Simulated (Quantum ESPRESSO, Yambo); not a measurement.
SrCl2 (Fm-3m), treated twice.

```xyz
3
Lattice="0.0000 3.4883 3.4883 3.4883 0.0000 3.4883 3.4883 3.4884 0.0000" Properties=species:S:1:pos:R:3 pbc="T T T"
Sr    0.0000    0.0000    0.0000
Cl    1.7442    1.7442    1.7442
Cl    5.2325    5.2325    5.2325
```

The cell and positions come from the Crystallography Open Database and are kept as given unless a step says otherwise.

The first (Yambo, G0W0 on PBE, norm-conserving files, 4×4×4 mesh, 101 bands, screening to 95.2 eV, Godby-Needs plasmon pole) moved the gap on the mesh from 5.34 eV to 7.47 eV.

What gap does the second give (Yambo, evGW on PBE, norm-conserving files, 4×4×4 mesh, 101 bands, screening to 95.2 eV, Godby-Needs plasmon pole, carried to self-consistency)?

8.55 eV, that is +1.07 eV from the first. Updating W too weakens the screening and widens the gap further.

The many-body steps are scalar-relativistic: spin-orbit coupling is not in them.

Measured cost of this study's runs, whether or not they are used above (PBE, SrCl2, 3 atoms, cutoff 56 Ry), all on 4 MPI ranks of Arm Neoverse V1, shared host:

| program | run | k-mesh | bands | runs | wall time |
| --- | --- | --- | --- | --- | --- |
| Quantum ESPRESSO's pw.x | SCF | 6×6×6 | – | 1 | 7.4 s |
| Quantum ESPRESSO's pw.x | states at fixed density | 4×4×4 | 101 | 1 | 8.3 s |

Each time is that of one step. Some steps read the files of earlier runs, which need not all be listed here.

[Paths, hosts, dates, memory and timing lines, banners, echoed tables and standing remarks are left out of the program output.]

[Logs are printed without paths, hosts, clocks, repeated set-up lines and the standing remarks that a program may print on its own settings, such as how far it seeks lower states.]

[Runs of the session that timed out or met a known fault of the program may be left out.]

[Hosts, paths, dates, database ids (printed as entryN), source tags and the programs' standing remarks are cut or masked in the printed files.]

[This study's Quantum ESPRESSO runs used version 7.5.]
